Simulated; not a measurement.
# The complex V_B-H in B (R-3m) at charge −1, part 2 of 2

How does the lattice of B (R-3m) respond to V_B-H at charge −1, and which states lie at the filling edge? The model is a cell of 96 host atoms with 1 B taken out and 1 H put in.

Plane-wave PAW DFT, PBEsol; relaxation and single points of a defect supercell at fixed charge in a uniform background.

So far: The structure; Relaxing the atoms, PBEsol.

### Step 2. Relaxing the atoms, PBEsol (continued)

Level of this step: plane-wave PAW DFT, PBEsol; relaxation of all atoms of a defect supercell at fixed charge in a uniform background; PAW set soft_1.

The steps of the relaxation:

| step | energy less that of the first step (eV) | largest force component (eV/Å) |
| --- | --- | --- |
| 1 | 0.0000 | 2.3495 |
| 2 | -2.0063 | 1.2824 |
| 3 | -2.8175 | 0.6286 |
| 4 | -2.8539 | 0.2107 |
| 5 | -2.8661 | 0.2949 |
| 6 | -2.9626 | 0.6756 |
| 7 | -3.0425 | 0.4255 |
| 8 | -3.1329 | 0.5105 |
| 9 | -3.2244 | 0.5191 |
| 10 | -3.2910 | 0.5341 |
| 11 | -3.3167 | 0.3253 |
| 12 | -3.2679 | 0.6123 |
| 13 | -3.3356 | 0.0417 |
| 14 | -3.3361 | 0.0146 |

Relaxation step 12 was tried and not accepted.

The atoms that moved most (Å, from the sites as typed, ahead of the random displacement, the mean shift of all atoms taken out):

| atom | dx | dy | dz | length |
| --- | --- | --- | --- | --- |
| H96 | -0.216 | -0.133 | 0.822 | 0.860 |
| B36 | 0.162 | -0.024 | 0.006 | 0.164 |
| B60 | -0.158 | -0.024 | 0.006 | 0.160 |
| B79 | 0.125 | 0.087 | 0.009 | 0.153 |
| B80 | -0.120 | 0.087 | 0.009 | 0.149 |
| B9 | 0.076 | -0.053 | -0.004 | 0.093 |
| B7 | -0.072 | -0.054 | -0.004 | 0.090 |
| B30 | 0.077 | 0.000 | -0.013 | 0.078 |

The largest force component ends at 0.0146 eV/Å, within the tolerance of 0.02 eV/Å. The energy fell by 3.34 eV, counted from the randomly displaced start.

Neighbours of the ideal centre at the end:

| atom | distance (Å) |
| --- | --- |
| H96 | 0.774 |
| B74 | 1.784 |
| B35 | 1.812 |
| B58 | 1.818 |
| B29 | 1.822 |
| B52 | 1.828 |
| B79 | 2.011 |
| B80 | 2.015 |

Neighbours of the added atoms: H96: B52 1.33, B29 1.33, B58 2.09 Å.

Among the atoms that came to bonding distance: B29–H96 1.33 Å (from 1.89); B52–H96 1.33 Å (from 1.67); B80–B79 1.75 Å (from 1.99).

### Step 3. Single point

The relaxed structure is kept and the sampling changed to a 2×2×2 shifted mesh. This run also reports how far each state near the gap is spread, and the spin density at the nuclei.

The sampling is now a 2×2×2 shifted mesh.

qm1_M1.point/input.yaml

```yaml
crystal:
  checkpoint: "../qm1_M1.relax.run"
  host: checkpoint
total_charge: -1
basis:
  ecutwfc: 420
  xc_grid: 2
hamiltonian:
  xc: pbesol
  pseudopotentials: { kind: paw, paw: { folder: soft_1 }, xc_functional: pbe }
kpoints:
  mp_grid: { grid: [2, 2, 2], shift: [0.5, 0.5, 0.5] }
magnetization:
  spin_polarized: true
  initial_magnetization: 1
  spin_locking: { lock_magnetization: hard }
scf:
  occupations: { method: fermi_dirac, width: 0.01 }
  max_iter: 80
output:
  forces: true
  eigenvalues: true
  charged_corrections:
    epsilon: [10.4, 10.4, 7.74]
    static_epsilon: [10.58, 10.58, 7.78]
    defect_position: [0.610794, 0.610794, 0.314904]
  eigenstates: { localisation: true }
  populations: true
  efg: {}
checkpoint:
  read: "../qm1_M1.relax.run"
  write: "../qm1_M1.point.run"
  compress: false
  write_wavefunctions: false
  write_every: 100000
```

The run is started by

```
dft run input.yaml --threads 4 --pin off --max-ram 7536MiB --backend cpu --events-out ev --progress --plain --runs-dir out
```

Numbers of over 12 decimals in the logs are rounded to 6 here.

Output:

```text
Error: inconsistent input (output.charged_corrections.static_epsilon): in a host of one element the moves of its sublattices along the charge's field cancel in the sum by which one of two constants is taken: a run that moves no atom types one constant, with [...]
```

Run time: 0.18 s. Hardware: 4 threads of Arm Neoverse V1, shared host; peak memory 0.081 GiB.

The program refused the input before any cycle.

The program's message: “Error: inconsistent input (output.charged_corrections.static_epsilon): in a host of one element the moves of its sublattices along the charge's field cancel in the sum by which one of two constants is …”

### Step 4. Summary of results

| Quantity | Value |
| --- | --- |
| charge | −1 |
| total moment | 1.00 μB, locked in the input |
| energy gained in the first finished relaxation of this state as set up | 3.34 eV, from the start as set up |
| largest displacement from the places given at the start | 0.86 Å |
| atoms nearest to the centre | H 0.77, B 1.78, B 1.81, B 1.82, B 1.82, B 1.83 Å |

**Reading.** At charge −1 the cell relaxes by 3.34 eV from its start (a figure that depends in part on that start) in its first finished relaxation; after the last one (PBEsol) atoms stand up to 0.86 Å from the places given at the start. The energy fell by 3.336 eV from the randomly displaced start; against the sites as typed, H96 ends farthest off, by 0.86 Å, once the mean shift is taken out. The character of the states at the filling edge was not obtained, because no run with that analysis finished for this charge. Keep in mind: one k-point off the zone centre stands for the whole zone; PBEsol makes the gap too small and tends to spread out bound carriers.

[Logs are printed without paths, hosts, clocks, repeated set-up lines and the standing remarks that a program may print on its own settings, such as how far it seeks lower states.]

[Hosts, paths, dates, database ids (printed as entryN), source tags and the programs' standing remarks are cut or masked in the printed files.]

[A defect's name tells the site on which it was built; relaxed atoms can leave that site.]

[For some hosts the program warned that the k-mesh of the response run may be too coarse for force constants and the static dielectric constant; such warnings are not shown here.]
